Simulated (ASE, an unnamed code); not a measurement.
## Na3P6N11 (P2_13) (80 atoms) in motion

Aim: follow Na3P6N11 (P2_13) (80 atoms) for a short time with forces from DFT, then look at structure and electrons in the last frame.

Method: Kohn-Sham DFT, LDA, PAW (set soft_2), plane waves, in the unnamed code.

### Step 1. The starting structure

The cell holds 80 atoms: 12 Na, 24 P and 44 N. Its edges and angles: a = 10.112 Å, b = 10.112 Å, c = 10.112 Å, α = 90.0°, β = 90.0°, γ = 90.0°. It derives from Na3P6N11 (P2_13), repeated 1×1×1. Na3P6N11, space group P2_13, structure from the Crystallography Open Database, 1 x 1 x 1 conventional cells; every coordinate displaced by a Gaussian of 0.02 Å.

Limits known from the start: Only the Γ point is sampled, in a cell whose shortest periodic width is 10 Å.

### Step 2. Dynamics at 900 K

Without a thermostat the total energy must stay constant, which tests forces and time step. The time step is 1.0 fs.

input.yaml reads:

```yaml
crystal:
  lattice:
    - [10.112, 0.0, 0.0]
    - [0.0, 10.112, 0.0]
    - [0.0, 0.0, 10.112]
  atoms:
    - { symbol: Na, position: [0.50674, 0.5023, 0.50374] }
    - { symbol: Na, position: [0.9952, 0.49863, 0.00297] }
    - { symbol: Na, position: [0.49811, 0.99962, 0.99521] }
    - { symbol: Na, position: [0.00493, 0.9946, 0.49351] }
    [... 70 atom lines left out ...]
    - { symbol: "N", position: [0.87836, 0.79422, 0.53433] }
    - { symbol: "N", position: [0.37719, 0.70072, 0.46774] }
    - { symbol: "N", position: [0.03509, 0.62126, 0.20183] }
    - { symbol: "N", position: [0.96673, 0.12093, 0.29705] }
    - { symbol: "N", position: [0.53403, 0.88386, 0.79536] }
    - { symbol: "N", position: [0.46773, 0.38042, 0.70476] }
kpoints:
  mp_grid: { grid: [1, 1, 1] }
hamiltonian:
  xc: lda
scf:
  occupations: { method: fermi_dirac, width: 0.05 }
output:
  forces: true
  stress: true
md:
  timestep: 1.0
  n_steps: 193
  ensemble: nve
  temperature: 900
  initial_velocities: maxwell_boltzmann
  seed: 9366
```

Command:

```bash
$ dft run input.yaml --threads 4 --pin off --max-ram 8192MiB --backend cpu --events-out ev --progress --plain --runs-dir out
```

Wall time 14 min (4 threads of Arm Neoverse V2, shared host); peak memory 1.2 GiB.

The program notes that the SCF threshold is loose for the stress and it switched symmetry off.

Rows from the run:

| time (fs) | T (K) | potential (meV/atom) | conserved (meV/atom) |
| --- | --- | --- | --- |
| 0.0 | 900 | 0.0 | 0.00 |
| 13.0 | 725 | 22.5 | 0.10 |
| 26.0 | 753 | 18.7 | -0.02 |
| 39.0 | 824 | 9.5 | -0.14 |
| 51.0 | 774 | 15.9 | -0.14 |
| 64.0 | 800 | 12.6 | -0.15 |
| 77.0 | 925 | -3.4 | -0.24 |
| 90.0 | 984 | -11.0 | -0.26 |
| 103.0 | 825 | 9.4 | -0.17 |
| 116.0 | 917 | -2.4 | -0.23 |
| 129.0 | 917 | -2.4 | -0.28 |
| 142.0 | 925 | -3.5 | -0.30 |
| 154.0 | 988 | -11.5 | -0.24 |
| 167.0 | 700 | 25.5 | 0.01 |
| 180.0 | 707 | 24.7 | 0.01 |
| 193.0 | 913 | -1.8 | -0.15 |

Mean square displacement from the first frame to the last: Na 0.59 Å², P 0.016 Å², N 0.042 Å².

The mean square displacement by time lag:

| time lag (fs) | N (Å²) | Na (Å²) | P (Å²) |
| --- | --- | --- | --- |
| 1.0 | 1.7e-4 | 5.2e-5 | 7.2e-5 |
| 5.0 | 0.00400 | 0.00127 | 0.00173 |
| 9.0 | 0.0115 | 0.00408 | 0.00504 |
| 13.0 | 0.0201 | 0.00838 | 0.00903 |
| 17.0 | 0.0276 | 0.0141 | 0.0128 |
| 21.0 | 0.0332 | 0.0211 | 0.0157 |
| 25.0 | 0.0375 | 0.0293 | 0.0178 |
| 29.0 | 0.0416 | 0.0385 | 0.0193 |
| 33.0 | 0.0464 | 0.0488 | 0.0206 |
| 37.0 | 0.0518 | 0.0599 | 0.0221 |
| 41.0 | 0.0569 | 0.0718 | 0.0239 |
| 45.0 | 0.0605 | 0.0844 | 0.0257 |
| 49.0 | 0.0623 | 0.0977 | 0.0272 |
| 53.0 | 0.0626 | 0.112 | 0.0282 |
| 57.0 | 0.0623 | 0.126 | 0.0286 |
| 61.0 | 0.0620 | 0.142 | 0.0284 |
| 65.0 | 0.0618 | 0.157 | 0.0278 |
| 69.0 | 0.0614 | 0.174 | 0.0270 |
| 73.0 | 0.0607 | 0.191 | 0.0262 |
| 77.0 | 0.0599 | 0.209 | 0.0258 |
| 81.0 | 0.0594 | 0.227 | 0.0259 |
| 85.0 | 0.0596 | 0.245 | 0.0267 |
| 89.0 | 0.0607 | 0.264 | 0.0280 |
| 93.0 | 0.0620 | 0.282 | 0.0295 |
| 97.0 | 0.0627 | 0.301 | 0.0308 |

Over the second half of 193 fs the temperature averages 869 K with swings of 90 K r.m.s. The conserved energy stays within 0.45 meV/atom. From first frame to last Na has the largest mean square displacement, 0.59 Å² at the end; the farthest move is 1.23 Å. The run spans 0.19 ps, too short for its means to be equilibrium values.

### Step 3. Structure statistics late in the run

The g(r) is a mean over the second half.

Density 2.63 g/cm³, 12.92 Å³ an atom.

Mean of 14 frames. Pair distribution functions g(r), in bins of 0.2 Å:

| r (Å) | total | N-N | N-P | N-Na | P-P | P-Na | Na-Na |
| --- | --- | --- | --- | --- | --- | --- | --- |
| 1.40 | 0.10 | 0.00 | 0.29 | 0.00 | 0.00 | 0.00 | 0.00 |
| 1.60 | 3.55 | 0.00 | 10.77 | 0.00 | 0.00 | 0.00 | 0.00 |
| 1.80 | 0.96 | 0.00 | 2.91 | 0.00 | 0.00 | 0.00 | 0.00 |
| 2.00 | 0.00 | 0.00 | 0.00 | 0.01 | 0.00 | 0.00 | 0.00 |
| 2.20 | 0.08 | 0.00 | 0.00 | 0.49 | 0.00 | 0.00 | 0.00 |
| 2.40 | 0.48 | 0.40 | 0.00 | 2.21 | 0.00 | 0.00 | 0.00 |
| 2.60 | 1.98 | 4.88 | 0.00 | 2.12 | 1.70 | 0.03 | 0.00 |
| 2.80 | 1.52 | 3.19 | 0.01 | 1.52 | 3.05 | 0.22 | 0.00 |
| 3.00 | 1.06 | 0.18 | 0.61 | 1.16 | 5.20 | 1.53 | 0.00 |
| 3.20 | 1.07 | 0.28 | 1.67 | 1.11 | 0.34 | 2.47 | 0.00 |
| 3.40 | 0.81 | 0.20 | 0.62 | 1.08 | 0.01 | 4.05 | 0.14 |
| 3.60 | 0.73 | 0.36 | 0.56 | 0.99 | 0.00 | 2.80 | 0.99 |
| 3.80 | 0.95 | 0.48 | 1.61 | 0.77 | 0.08 | 1.33 | 0.76 |
| 4.00 | 1.25 | 1.15 | 1.88 | 0.51 | 0.79 | 0.63 | 3.27 |
| 4.20 | 1.12 | 0.96 | 1.70 | 1.09 | 0.18 | 0.39 | 1.72 |
| 4.40 | 0.83 | 0.92 | 0.54 | 1.91 | 0.01 | 0.31 | 1.29 |
| 4.60 | 0.75 | 1.31 | 0.14 | 1.50 | 0.01 | 0.52 | 0.86 |
| 4.80 | 0.75 | 0.79 | 0.43 | 1.21 | 0.94 | 0.77 | 0.95 |
| 5.00 | 1.06 | 1.33 | 0.79 | 0.90 | 1.58 | 0.99 | 0.74 |
| 5.20 | 1.23 | 1.74 | 1.04 | 0.41 | 1.81 | 1.25 | 0.92 |
| 5.40 | 0.90 | 0.87 | 0.79 | 0.39 | 2.26 | 1.08 | 0.69 |
| 5.60 | 0.86 | 0.51 | 1.10 | 0.60 | 1.37 | 1.11 | 0.71 |
| 5.80 | 0.80 | 0.56 | 0.89 | 1.10 | 0.40 | 1.20 | 0.41 |
| 6.00 | 1.08 | 0.87 | 1.45 | 1.39 | 0.22 | 0.78 | 0.95 |
| 6.20 | 1.27 | 1.17 | 1.64 | 1.31 | 0.57 | 0.89 | 1.23 |
| 6.40 | 1.23 | 1.33 | 1.20 | 0.95 | 1.90 | 0.77 | 1.23 |
| 6.60 | 1.02 | 1.14 | 0.97 | 0.82 | 1.34 | 0.60 | 1.85 |
| 6.80 | 0.75 | 0.76 | 0.62 | 0.96 | 0.59 | 0.86 | 1.33 |

### Step 4. Single point at the last frame

The last frame is solved once more, with the analyses that the dynamics left out.

input.yaml reads:

```yaml
crystal:
  lattice:
    - [10.112, 0.0, 0.0]
    - [0.0, 10.112, 0.0]
    - [0.0, 0.0, 10.112]
  atoms:
    - { symbol: Na, position: [0.54254, 0.52273, 0.5193] }
    - { symbol: Na, position: [0.95611, 0.45663, 0.0359] }
    - { symbol: Na, position: [0.45908, 0.05214, 0.96006] }
    - { symbol: Na, position: [0.04939, 0.95873, 0.44439] }
    [... 70 atom lines left out ...]
    - { symbol: "N", position: [0.87944, 0.80357, 0.53595] }
    - { symbol: "N", position: [0.36631, 0.72463, 0.49806] }
    - { symbol: "N", position: [0.01623, 0.61458, 0.21887] }
    - { symbol: "N", position: [0.96606, 0.09835, 0.29284] }
    - { symbol: "N", position: [0.52261, 0.8776, 0.78916] }
    - { symbol: "N", position: [0.46551, 0.38484, 0.70678] }
kpoints:
  mp_grid: { grid: [1, 1, 1] }
hamiltonian:
  xc: lda
scf:
  occupations: { method: fermi_dirac, width: 0.05 }
output:
  forces: true
  stress: true
  populations: true
  dos:
    method: { smearing: { sigma: 0.15 } }
    de: 0.1
    projected: { site_lists: { "N": ["N"], Na: [Na], P: [P] } }
  eigenvalues: true
  write_density: true
  write_potential: true
  volumetric_format: npy
```

Elapsed: 12 s, on 4 threads; peak memory 1.1 GiB.

Read from the output:

- free energy: -51518.6866 eV
- free energy per atom: -643.9836 eV/atom
- SCF cycles: 10
- pressure: 0.5743 GPa
- r.m.s. force component: 1.769 eV/Å
- longest force: 7.902 eV/Å
- Fermi energy: 6.966 eV
- gap (highest filled to lowest empty level): 3.544 eV
- spilling of the projection: 0.01777

Neighbours are counted within 2.17 Å (N-P), 3.08 Å (N-Na).

Length of the force by element and coordination:

| element | coordination | atoms | mean length of the force (eV/Å) | spread | least | most |
| --- | --- | --- | --- | --- | --- | --- |
| N | all | 44 | 3.01 | 1.65 | 0.408 | 7.90 |
| N | 2 | 4 | 2.35 | 1.67 | 0.408 | 4.39 |
| N | 3 | 8 | 3.47 | 1.19 | 1.64 | 5.01 |
| N | 4 | 28 | 2.83 | 1.71 | 0.792 | 7.90 |
| N | 5 | 4 | 3.97 | 1.38 | 2.73 | 6.31 |
| Na | all | 12 | 0.464 | 0.141 | 0.261 | 0.703 |
| Na | 3 | 1 | 0.500 | 0 | 0.500 | 0.500 |
| Na | 5 | 4 | 0.512 | 0.172 | 0.261 | 0.703 |
| Na | 6 | 4 | 0.451 | 0.139 | 0.275 | 0.664 |
| Na | 7 | 3 | 0.407 | 0.0815 | 0.334 | 0.521 |
| P | all | 24 | 2.91 | 1.07 | 0.840 | 4.97 |

Löwdin charges by element and coordination (they lack the spilled electrons, 0.100 e an atom on average):

| element | coordination | atoms | mean charge (e) | spread | least | most |
| --- | --- | --- | --- | --- | --- | --- |
| N | all | 44 | -0.995 | 0.0406 | -1.07 | -0.907 |
| N | 2 | 4 | -0.966 | 0.0054 | -0.974 | -0.960 |
| N | 3 | 8 | -0.977 | 0.0289 | -1.02 | -0.933 |
| N | 4 | 28 | -0.999 | 0.0428 | -1.07 | -0.907 |
| N | 5 | 4 | -1.04 | 0.0174 | -1.06 | -1.02 |
| Na | all | 12 | 0.767 | 0.0087 | 0.752 | 0.779 |
| Na | 3 | 1 | 0.775 | 0 | 0.775 | 0.775 |
| Na | 5 | 4 | 0.774 | 0.0044 | 0.767 | 0.779 |
| Na | 6 | 4 | 0.766 | 0.0066 | 0.756 | 0.772 |
| Na | 7 | 3 | 0.756 | 0.0036 | 0.752 | 0.761 |
| P | all | 24 | 1.77 | 0.0499 | 1.68 | 1.85 |

Density of states as counts of states in windows of 1 eV (from the Fermi level), total and the larger projections:

| from (eV) | to (eV) | total | N p | P p | N s |
| --- | --- | --- | --- | --- | --- |
| -18 | -17 | 15.7 | 0.6 | 5.0 | 9.4 |
| -17 | -16 | 24.7 | 0.9 | 8.0 | 15.2 |
| -16 | -15 | 0.7 | 0.0 | 0.2 | 0.4 |
| -15 | -14 | 0.0 | 0.0 | 0.0 | 0.0 |
| -14 | -13 | 11.4 | 5.6 | 1.9 | 1.4 |
| -13 | -12 | 7.5 | 3.7 | 1.5 | 0.9 |
| -12 | -11 | 9.3 | 4.7 | 2.0 | 1.1 |
| -11 | -10 | 11.7 | 6.4 | 3.0 | 1.2 |
| -10 | -9 | 31.1 | 18.4 | 10.5 | 1.3 |
| -9 | -8 | 17.8 | 11.0 | 5.8 | 0.4 |
| -8 | -7 | 14.6 | 9.4 | 4.5 | 0.3 |
| -7 | -6 | 12.2 | 8.6 | 1.0 | 1.9 |
| -6 | -5 | 32.3 | 23.7 | 2.5 | 4.3 |
| -5 | -4 | 35.9 | 30.2 | 1.6 | 1.8 |
| -4 | -3 | 40.3 | 35.8 | 1.2 | 1.2 |
| -3 | -2 | 37.0 | 33.3 | 1.1 | 1.1 |
| -2 | -1 | 2.8 | 2.7 | 0.1 | 0.0 |
| -1 | 1 | 0.0 | 0.0 | 0.0 | 0.0 |
| 1 | 2 | 2.0 | 0.1 | 0.2 | 0.4 |
| 2 | 3 | 14.2 | 2.5 | 4.7 | 1.6 |
| 3 | 4 | 37.9 | 5.5 | 11.3 | 4.3 |
| 4 | 5 | 34.5 | 5.5 | 10.2 | 3.1 |

Between -26 and -18 eV lie 119 more states.

The stored curve holds about 424 of the 448 electrons; the rest, give or take the few that broadening carries across the Fermi level, lie in deeper levels below its range.

The levels nearest the highest filled one (over half full), pooled over k-points and spins:

| level less the highest filled one (eV) | occupation |
| --- | --- |
| -0.615 | 2 |
| -0.531 | 2 |
| -0.491 | 2 |
| -0.414 | 2 |
| -0.285 | 2 |
| 0 | 2 |
| 3.54 | 0 |
| 4.15 | 0 |
| 4.20 | 0 |
| 4.41 | 0 |
| 4.54 | 0 |
| 4.58 | 0 |

Mean Löwdin charges: N -1.00, Na +0.77, P +1.77 e (they miss 1.8 % of the electrons, so they add up to more than the cell's charge). The largest share in the top eV of filled states is N p (93 % of the projected weight), and in the lowest eV of empty states P p (36 % of the projected weight).

### Step 5. Outcome

| Quantity | Value |
| --- | --- |
| mean temperature, second half | 869.4 K |
| temperature swing, second half | 89.89 K |
| mean pressure, second half | -0.4359 GPa |
| slope of the conserved energy against time, by least squares | -0.0102 meV/atom/ps |
| free energy per atom | -643.9836 eV/atom |
| density | 2.627 g/cm³ |
| pressure | 0.5743 GPa |
| r.m.s. force component | 1.769 eV/Å |
| gap (highest filled to lowest empty level) | 3.544 eV |
| wall time of the 2 DFT runs | 14 min |

What this shows: Over the second half of 193 fs the temperature averages 869 K with swings of 90 K r.m.s. The conserved energy stays within 0.45 meV/atom. The run spans 0.19 ps, too short for its means to be equilibrium values. The highest filled and lowest empty levels differ by 3.54 eV at Γ alone; the mesh holds the band edges only if they fold onto it, so the gap at this level can be narrower or closed, while local or semilocal functionals tend to narrow gaps against experiment.

Caveats: The stress is far from hydrostatic: its diagonal is -0.7, -0.1, 2.5 GPa, compression counted positive. The published positions, changed by the recipe (random displacements or longer bonds to H), lie far from the minimum at this level of theory. The pressure of a single frame lacks the kinetic term, about 0.93 GPa here.

[Logs are printed without paths, hosts, clocks, repeated set-up lines and the standing remarks that a program may print on its own settings, such as how far it seeks lower states.]

[Hosts, paths, dates, database ids (printed as entryN), source tags and the programs' standing remarks are cut or masked in the printed files.]
